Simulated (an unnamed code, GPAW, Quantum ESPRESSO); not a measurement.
# Monolayer T-MnBr2: surface electronic structure, part 6 of 8

Wanted: the bands by layer, the work function or ionisation potential, and valence spectra of monolayer T-MnBr2.

unnamed code, Quantum ESPRESSO 7.5 and GPAW 26.7.0; DFT, LDA, plane-wave PAW, default files, scalar-relativistic (the session's first sound run).

So far, work function, upper face (eV): step 4 (layer-resolved bands, DOS and potential) 5.26.

## (8) Quantum ESPRESSO: bands

Level of this step: DFT, LDA, plane waves, ultrasoft GBRV pseudopotentials, scalar-relativistic (Quantum ESPRESSO).

The bands are solved at chosen points on the fixed potential, and their plane-wave coefficients give each state's share by layer.

Contents of bands.in:

```
&control
  calculation = 'bands'
  prefix = 'pes'
  outdir = './tmp'
  pseudo_dir = './pp'
  verbosity = 'high'
/
&system
  ibrav = 0
  nat = 3
  ntyp = 2
  ecutwfc = 40.0
  ecutrho = 200.0
  occupations = 'smearing'
  nbnd = 24
  smearing = 'fd'
  degauss = 0.00147
  nspin = 2
  starting_magnetization(2) = 0.267
/
&electrons
  conv_thr = 3e-09
  mixing_beta = 0.3
  electron_maxstep = 120
  mixing_mode = 'local-TF'
  diago_full_acc = .true.
/
ATOMIC_SPECIES
Br 79.9040 br_lda_v1.4.uspp.F.UPF
Mn 54.9380 mn_lda_v1.5.uspp.F.UPF
CELL_PARAMETERS angstrom
 3.671574098 0.000000000 -0.000000000
 -1.835787049 3.179676441 0.000000000
 -0.000000000 0.000000000 18.095000000
ATOMIC_POSITIONS crystal
Br 0.333333333 0.666666667 0.583247284
Mn 0.000000000 -0.000000000 0.500000000
Br 0.666666667 0.333333333 0.416752716
K_POINTS crystal
48
 0.33333333 0.33333333 0.00000000 1
 0.31666667 0.31666667 0.00000000 1
 0.30000000 0.30000000 0.00000000 1
 0.28333333 0.28333333 0.00000000 1
 0.26666667 0.26666667 0.00000000 1
 0.25000000 0.25000000 0.00000000 1
 ! [... 40 more points ...]
 0.36666667 0.26666667 0.00000000 1
 0.35000000 0.30000000 0.00000000 1
```

The run is started by

```console
$ OMP_NUM_THREADS=1 mpirun -n 8 pw.x -nk 8 -in bands.in > bands.out
```

What it wrote:

```text
[banner, memory and clock lines left out]
Program PWSCF v.7.5 starts

          URL

     Atomic positions and unit cell read from directory:
     ./tmp/pes.save/

     Message from routine setup:
     using ibrav=0 with symmetry is DISCOURAGED, use correct ibrav instead

     G-vector sticks info

     bravais-lattice index     =            0
     lattice parameter (alat)  =       6.9383  a.u.
     unit-cell volume          =    1425.5761 (a.u.)^3
     number of atoms/cell      =            3
     number of atomic types    =            2
     number of electrons       =        29.00
     number of Kohn-Sham states=           24
     kinetic-energy cutoff     =      40.0000  Ry
     charge density cutoff     =     200.0000  Ry
     Exchange-correlation=  SLA  PZ   NOGX NOGC
                           (   1   1   0   0   0   0   0)

     celldm(1)=   6.938269  celldm(2)=   0.000000  celldm(3)=   0.000000
     celldm(4)=   0.000000  celldm(5)=   0.000000  celldm(6)=   0.000000

     crystal axes: (cart. coord. in units of alat)
               a(1) = (   1.000000   0.000000  -0.000000 )
               a(2) = (  -0.500000   0.866025   0.000000 )
               a(3) = (  -0.000000   0.000000   4.928404 )

     reciprocal axes: (cart. coord. in units 2 pi/alat)
               b(1) = (  1.000000  0.577350  0.000000 )
               b(2) = ( -0.000000  1.154701 -0.000000 )
               b(3) = (  0.000000  0.000000  0.202905 )

     PseudoPot. # 1 for Br read from file:
     ./pp/br_lda_v1.4.uspp.F.UPF
     Pseudo is Ultrasoft + core correction, Zval =  7.0
     Generated by new atomic code, or converted to UPF format
     Using radial grid of  879 points,  6 beta functions with:
                l(1) =   0
                l(2) =   0
                l(3) =   1
                l(4) =   1
                l(5) =   2
                l(6) =   2
     Q(r) pseudized with  8 coefficients,  rinner =    1.100   1.100   1.100
                                                       1.100   1.100

     PseudoPot. # 2 for Mn read from file:
     ./pp/mn_lda_v1.5.uspp.F.UPF
     Pseudo is Ultrasoft + core correction, Zval = 15.0
     Generated by new atomic code, or converted to UPF format
     Using radial grid of  859 points,  6 beta functions with:
                l(1) =   0
                l(2) =   0
                l(3) =   1
                l(4) =   1
                l(5) =   2
                l(6) =   2
     Q(r) pseudized with  8 coefficients,  rinner =    0.950   0.950   0.950
                                                       0.950   0.950

     atomic species   valence    mass     pseudopotential
     Br                7.00    79.90400     Br( 1.00)
     Mn               15.00    54.93800     Mn( 1.00)

     Starting magnetic structure
     atomic species   magnetization
     Br              0.000
     Mn              0.267

     12 Sym. Ops., with inversion, found

                                    s                        frac. trans.

      isym =  1     identity

 cryst.   s( 1) = (     1          0          0      )
                  (     0          1          0      )
                  (     0          0          1      )

 cart.    s( 1) = (  1.0000000  0.0000000  0.0000000 )
                  (  0.0000000  1.0000000  0.0000000 )
                  (  0.0000000  0.0000000  1.0000000 )

      isym =  2     180 deg rotation - cart. axis [1,0,0]

 cryst.   s( 2) = (     1          0          0      )
                  (    -1         -1          0      )
                  (     0          0         -1      )

 cart.    s( 2) = (  1.0000000  0.0000000  0.0000000 )
                  (  0.0000000 -1.0000000  0.0000000 )
                  (  0.0000000  0.0000000 -1.0000000 )

      isym =  3     120 deg rotation - cryst. axis [0,0,1]

 cryst.   s( 3) = (     0          1          0      )
                  (    -1         -1          0      )
                  (     0          0          1      )

 cart.    s( 3) = ( -0.5000000 -0.8660254  0.0000000 )
                  (  0.8660254 -0.5000000  0.0000000 )
                  (  0.0000000  0.0000000  1.0000000 )

      isym =  4     120 deg rotation - cryst. axis [0,0,-1]

 cryst.   s( 4) = (    -1         -1          0      )
                  (     1          0          0      )
                  (     0          0          1      )

 cart.    s( 4) = ( -0.5000000  0.8660254  0.0000000 )
                  ( -0.8660254 -0.5000000  0.0000000 )
                  (  0.0000000  0.0000000  1.0000000 )

      isym =  5     180 deg rotation - cryst. axis [0,1,0]

 cryst.   s( 5) = (    -1         -1          0      )
[...]
cart.    s( 5) = ( -0.5000000 -0.8660254  0.0000000 )
[...]
isym =  6     180 deg rotation - cryst. axis [1,1,0]

 cryst.   s( 6) = (     0          1          0      )
[...]
cart.    s( 6) = ( -0.5000000  0.8660254  0.0000000 )
[...]
isym =  7     inversion

 cryst.   s( 7) = (    -1          0          0      )
[...]
cart.    s( 7) = ( -1.0000000  0.0000000  0.0000000 )
[...]
isym =  8     inv. 180 deg rotation - cart. axis [1,0,0]

 cryst.   s( 8) = (    -1          0          0      )
[...]
cart.    s( 8) = ( -1.0000000  0.0000000  0.0000000 )
[...]
isym =  9     inv. 120 deg rotation - cryst. axis [0,0,1]

 cryst.   s( 9) = (     0         -1          0      )
[...]
cart.    s( 9) = (  0.5000000  0.8660254  0.0000000 )
[...]
isym = 10     inv. 120 deg rotation - cryst. axis [0,0,-1]

 cryst.   s(10) = (     1          1          0      )
[...]
cart.    s(10) = (  0.5000000 -0.8660254  0.0000000 )
[...]
isym = 11     inv. 180 deg rotation - cryst. axis [0,1,0]

 cryst.   s(11) = (     1          1          0      )
                  (     0         -1          0      )
                  (     0          0          1      )

 cart.    s(11) = (  0.5000000  0.8660254  0.0000000 )
                  (  0.8660254 -0.5000000  0.0000000 )
                  (  0.0000000  0.0000000  1.0000000 )

      isym = 12     inv. 180 deg rotation - cryst. axis [1,1,0]

 cryst.   s(12) = (     0         -1          0      )
                  (    -1          0          0      )
                  (     0          0          1      )

 cart.    s(12) = (  0.5000000 -0.8660254  0.0000000 )
                  ( -0.8660254 -0.5000000  0.0000000 )
                  (  0.0000000  0.0000000  1.0000000 )

   Cartesian axes

     site n.     atom                  positions (alat units)
[...]
cart. coord. in units 2pi/alat
        k(    1) = (   0.3333333   0.5773503   0.0000000), wk =   0.0208333
        k(    2) = (   0.3166667   0.5484828   0.0000000), wk =   0.0208333
        k(    3) = (   0.3000000   0.5196152   0.0000000), wk =   0.0208333
        k(    4) = (   0.2833333   0.4907477   0.0000000), wk =   0.0208333
        k(    5) = (   0.2666667   0.4618802   0.0000000), wk =   0.0208333
        k(    6) = (   0.2500000   0.4330127   0.0000000), wk =   0.0208333
        k(    7) = (   0.2333333   0.4041452   0.0000000), wk =   0.0208333
        k(    8) = (   0.2166667   0.3752777   0.0000000), wk =   0.0208333
        k(    9) = (   0.2000000   0.3464102   0.0000000), wk =   0.0208333
        k(   10) = (   0.1833333   0.3175426   0.0000000), wk =   0.0208333
        k(   11) = (   0.1666667   0.2886751   0.0000000), wk =   0.0208333
        k(   12) = (   0.1500000   0.2598076   0.0000000), wk =   0.0208333
        k(   13) = (   0.1333333   0.2309401   0.0000000), wk =   0.0208333
        k(   14) = (   0.1166667   0.2020726   0.0000000), wk =   0.0208333
        k(   15) = (   0.1000000   0.1732051   0.0000000), wk =   0.0208333
        k(   16) = (   0.0833333   0.1443376   0.0000000), wk =   0.0208333
[...]
cryst. coord.
[...]
k(   41) = (   0.4666667   0.0666667   0.0000000), wk =   0.0208333
        k(   42) = (   0.4500000   0.1000000   0.0000000), wk =   0.0208333
        k(   43) = (   0.4333333   0.1333333   0.0000000), wk =   0.0208333
        k(   44) = (   0.4166667   0.1666667   0.0000000), wk =   0.0208333
        k(   45) = (   0.4000000   0.2000000   0.0000000), wk =   0.0208333
        k(   46) = (   0.3833333   0.2333333   0.0000000), wk =   0.0208333
        k(   47) = (   0.3666667   0.2666667   0.0000000), wk =   0.0208333
        k(   48) = (   0.3500000   0.3000000   0.0000000), wk =   0.0208333

     Dense  grid:    68097 G-vectors     FFT dimensions: (  32,  32, 160)

     Smooth grid:    48413 G-vectors     FFT dimensions: (  27,  27, 144)

     Check: negative core charge=   -0.000011
     Generating pointlists ...
     new r_m :   0.2922 (alat units)  2.0271 (a.u.) for type    1
     new r_m :   0.2922 (alat units)  2.0271 (a.u.) for type    2

     The potential is recalculated from file :
     ./tmp/pes.save/charge-density

     negative rho (up, down):  2.240E-04 9.693E-04
     Starting wfcs are   21 randomized atomic wfcs +    3 random wfcs

     Band Structure Calculation
     Davidson diagonalization with overlap

     Computing kpt #:     1  of    12 on this pool

     Computing kpt #:     2  of    12 on this pool

     Computing kpt #:     3  of    12 on this pool

     Computing kpt #:     4  of    12 on this pool

     Computing kpt #:     5  of    12 on this pool

     Computing kpt #:     6  of    12 on this pool

     Computing kpt #:     7  of    12 on this pool

     Computing kpt #:     8  of    12 on this pool

     Computing kpt #:     9  of    12 on this pool

     Computing kpt #:    10  of    12 on this pool

     Computing kpt #:    11  of    12 on this pool

     Computing kpt #:    12  of    12 on this pool

     ethr =  1.03E-11,  avg # of iterations = 53.7

     End of band structure calculation

 ------ SPIN UP ------------

          k = 0.3333 0.5774 0.0000 (  6105 PWs)   bands (ev):

   -82.1072 -51.2234 -51.2234 -51.2060 -16.6508 -16.6508  -6.8868  -6.5693
    -6.5693  -5.5548  -5.4348  -5.4348  -3.7641  -3.4469  -3.4469  -2.0994
    -2.0994   3.1984   4.8264   4.8264   6.7505   6.8027   7.1113   7.1113

          k = 0.3167 0.5485 0.0000 (  6107 PWs)   bands (ev):

   -82.1072 -51.2237 -51.2230 -51.2060 -16.6642 -16.6427  -6.9330  -6.5717
    -6.5039  -5.5805  -5.4409  -5.3927  -3.7608  -3.4730  -3.4266  -2.1507
    -2.0424   3.1939   4.7807   4.8567   6.7509   6.7842   7.0099   7.0719

          k = 0.3000 0.5196 0.0000 (  6103 PWs)   bands (ev):

   -82.1072 -51.2240 -51.2226 -51.2060 -16.6857 -16.6381  -7.0052  -6.5770
    -6.3750  -5.6132  -5.4615  -5.3084  -3.7493  -3.5086  -3.4068  -2.1962
    -1.9835   3.1892   4.6932   4.9013   6.6060   6.8331   6.8765   6.9519

          k = 0.2833 0.4907 0.0000 (  6111 PWs)   bands (ev):

   -82.1072 -51.2241 -51.2222 -51.2060 -16.7159 -16.6375  -7.0570  -6.5831
    -6.2315  -5.6263  -5.4981  -5.2069  -3.7282  -3.5506  -3.3870  -2.2334
    -1.9310   3.1940   4.5898   4.9402   6.3722   6.7095   6.7833   6.9724

          k = 0.2667 0.4619 0.0000 (  6121 PWs)   bands (ev):

   -82.1072 -51.2242 -51.2218 -51.2060 -16.7548 -16.6415  -7.0775  -6.5866
    -6.0886  -5.6146  -5.5505  -5.0942  -3.7012  -3.5917  -3.3674  -2.2602
    -1.8915   3.2133   4.4908   4.9520   6.1071   6.5514   6.7032   6.9174

          k = 0.2500 0.4330 0.0000 (  6133 PWs)   bands (ev):

   -82.1072 -51.2242 -51.2215 -51.2061 -16.8022 -16.6500  -7.0650  -6.5842
[...]
k = 0.2333 0.4041 0.0000 (  6121 PWs)   bands (ev):

[...]
k = 0.2167 0.3753 0.0000 (  6113 PWs)   bands (ev):

[...]
k = 0.2000 0.3464 0.0000 (  6101 PWs)   bands (ev):

[...]
k = 0.1833 0.3175 0.0000 (  6091 PWs)   bands (ev):

[...]
k = 0.1667 0.2887 0.0000 (  6085 PWs)   bands (ev):

[...]
k = 0.1500 0.2598 0.0000 (  6085 PWs)   bands (ev):

[...]
k = 0.1333 0.2309 0.0000 (  6075 PWs)   bands (ev):

[...]
k = 0.1167 0.2021 0.0000 (  6059 PWs)   bands (ev):

[...]
k = 0.1000 0.1732 0.0000 (  6067 PWs)   bands (ev):

[...]
k = 0.0833 0.1443 0.0000 (  6067 PWs)   bands (ev):

[...]
------ SPIN DOWN ----------

[...]
k = 0.4667 0.3464 0.0000 (  6087 PWs)   bands (ev):

[...]
k = 0.4500 0.3753 0.0000 (  6083 PWs)   bands (ev):

[...]
k = 0.4333 0.4041 0.0000 (  6101 PWs)   bands (ev):

[...]
k = 0.4167 0.4330 0.0000 (  6119 PWs)   bands (ev):

[...]
k = 0.4000 0.4619 0.0000 (  6119 PWs)   bands (ev):

[...]
k = 0.3833 0.4907 0.0000 (  6121 PWs)   bands (ev):

[...]
-5.6477  -5.0852  -4.6576  -4.5440  -0.2324   0.1565   0.1745   0.8638
     1.1282   3.9591   5.0177   5.5526   6.6629   6.7409   7.2164   7.4584

          k = 0.3667 0.5196 0.0000 (  6105 PWs)   bands (ev):

   -77.3958 -46.6663 -46.6641 -46.6396 -16.4977 -16.4651  -6.5694  -6.1162
    -5.8463  -5.1866  -4.6416  -4.5513  -0.1459   0.1262   0.1624   0.8801
     1.0763   4.0637   5.2009   5.4310   6.9462   6.9525   7.0529   7.4697

          k = 0.3500 0.5485 0.0000 (  6105 PWs)   bands (ev):

   -77.3958 -46.6658 -46.6647 -46.6396 -16.4844 -16.4662  -6.4654  -6.0830
    -6.0046  -5.2562  -4.6200  -4.5666  -0.0858   0.1100   0.1448   0.9155
     1.0209   4.1181   5.3245   5.3706   6.9036   7.1107   7.2020   7.4371

     XML data file, pseudopotentials, collected wavefunctions

```

A(k,E), total, spin up over k along the path and E. Zero: valence-band maximum.

Values in eV⁻¹, 12 rows by 16 columns, each cell a mean:
```
0.83 0.87 0.90 0.97 1.19 2.22 2.20 2.38 1.68 1.70 1.35 0.90 0.88 0.70 0.73 0.85
0.05 0.05 0.04 0.05 0.43 0.87 0.68 0.77 0.80 0.16 0.43 0.86 0.87 0.82 0.21 0.05
0.02 0.02 0.02 0.02 0.04 0.12 0.63 0.32 0.05 0.03 0.03 0.04 0.05 0.04 0.02 0.02
0.02 0.03 0.03 0.03 0.03 0.04 0.05 0.05 0.04 0.03 0.03 0.03 0.03 0.03 0.03 0.02
0.07 0.09 0.09 0.08 0.11 0.25 0.60 0.40 0.19 0.13 0.14 0.16 0.18 0.13 0.09 0.07
1.73 1.75 1.76 1.75 1.78 1.63 1.29 1.48 1.67 1.69 1.70 1.66 1.66 1.71 1.74 1.75
1.81 1.81 1.81 1.86 1.94 1.91 2.14 1.95 1.95 1.88 1.75 1.44 1.20 1.37 1.66 1.80
1.05 1.09 1.48 1.88 2.45 3.38 3.28 3.45 2.91 2.63 2.47 2.17 2.32 1.61 1.19 1.05
2.57 2.58 2.36 2.12 1.99 1.33 1.57 1.43 1.64 1.74 1.55 2.43 2.61 3.14 2.77 2.56
2.10 2.00 1.93 2.13 1.38 0.84 0.39 0.58 1.13 1.69 1.83 1.24 1.11 1.12 1.67 2.11
0.83 0.96 0.75 0.35 0.58 0.83 0.86 0.85 0.75 0.45 0.80 1.00 0.99 1.00 0.97 0.86
0.04 0.04 0.04 0.03 0.03 0.03 0.03 0.03 0.03 0.03 0.04 0.06 0.08 0.07 0.05 0.04
```
Columns: k along the path (Å⁻¹) from 0 to 2.70; rows upwards: E (eV) from -7.35 to 5.31.

Peaks of A(k,E) at the labelled points: for each region the eleven nearest the zero at most, each over 6 % of that point's highest, and the highest may be left out; weight and spread sum the levels within three half widths or 0.3 eV, so near peaks share levels. Peaks of the spectral function, the first 40 of 99 rows:

```
point  weight on  E (eV)  A (1/eV)  weight near the peak  rms spread of levels (eV)
    K      total   -4.87     6.443                     3                      0.073
    K      total   -4.51     8.687                     2                          0
    K      total   -3.87     10.27                     4                      0.097
    K      total   -3.03     8.238                     2                          0
    K      total   -2.21     4.583                     1                          0
    K      total   -1.89     8.311                     2                          0
    K      total   -0.53     7.924                     2                          0
    K      total    1.51     5.327                     3                      0.088
    K      total    1.67     8.582                     3                      0.088
    K      total    2.53     8.041                     2                          0
    K      total    4.75     3.994                     1                          0
    K        top   -4.87     1.793                 0.802                      0.074
    K        top   -4.51     2.465                 0.569                          0
    K        top   -3.87     2.593                 1.164                      0.108
    K        top   -3.73     2.021                 1.164                      0.108
    K        top   -3.03     2.287                 0.559                          0
    K        top   -2.19     0.172                 0.022                          0
    K        top   -1.89     0.726                 0.174                          0
    K        top   -0.53     1.662                 0.421                          0
    K        top    1.67     0.471                 0.151                      0.083
    K        top    2.53     0.913                 0.228                          0
    K        top    4.75     0.975                 0.245                          0
    K     middle   -5.01     2.074                 0.612                      0.066
    K     middle   -4.51     1.628                 0.371                          0
    K     middle   -3.87     3.162                  0.85                      0.046
    K     middle   -3.03     1.918                 0.457                          0
    K     middle   -2.21     3.331                 0.748                          0
    K     middle   -1.89     5.876                 1.424                          0
    K     middle   -0.53      3.21                 0.807                          0
    K     middle    1.51     3.843                  2.26                      0.087
    K     middle    1.67     6.602                  2.26                      0.087
    K     middle    2.53     4.979                 1.237                          0
    K     middle    4.75     1.459                 0.364                          0
    Γ      total   -4.09     8.032                     2                          0
    Γ      total   -2.77     11.51                     4                      0.099
    Γ      total   -2.47     11.26                     4                      0.105
    Γ      total   -2.09     5.545                     3                      0.128
    Γ      total   -1.83     9.639                     5                      0.173
    Γ      total   -1.63     9.408                     4                        0.1
    Γ      total    0.01     8.016                     2                          0
```

Levels are drawn here with a half width of 0.08 eV, so heights of A(k,E) don't compare between steps with other widths.

(Part 6 of 8 ends here.)

[Logs are printed without paths, hosts, clocks, repeated set-up lines and the standing remarks that a program may print on its own settings, such as how far it seeks lower states.]

[Hosts, paths, dates, database ids (printed as entryN), source tags and the programs' standing remarks are cut or masked in the printed files.]

[Maps of the electrostatic potential energy from the unnamed code leave out the sawtooth potential of an applied field or a dipole correction, so their vacuum need not be flat; work functions include it.]
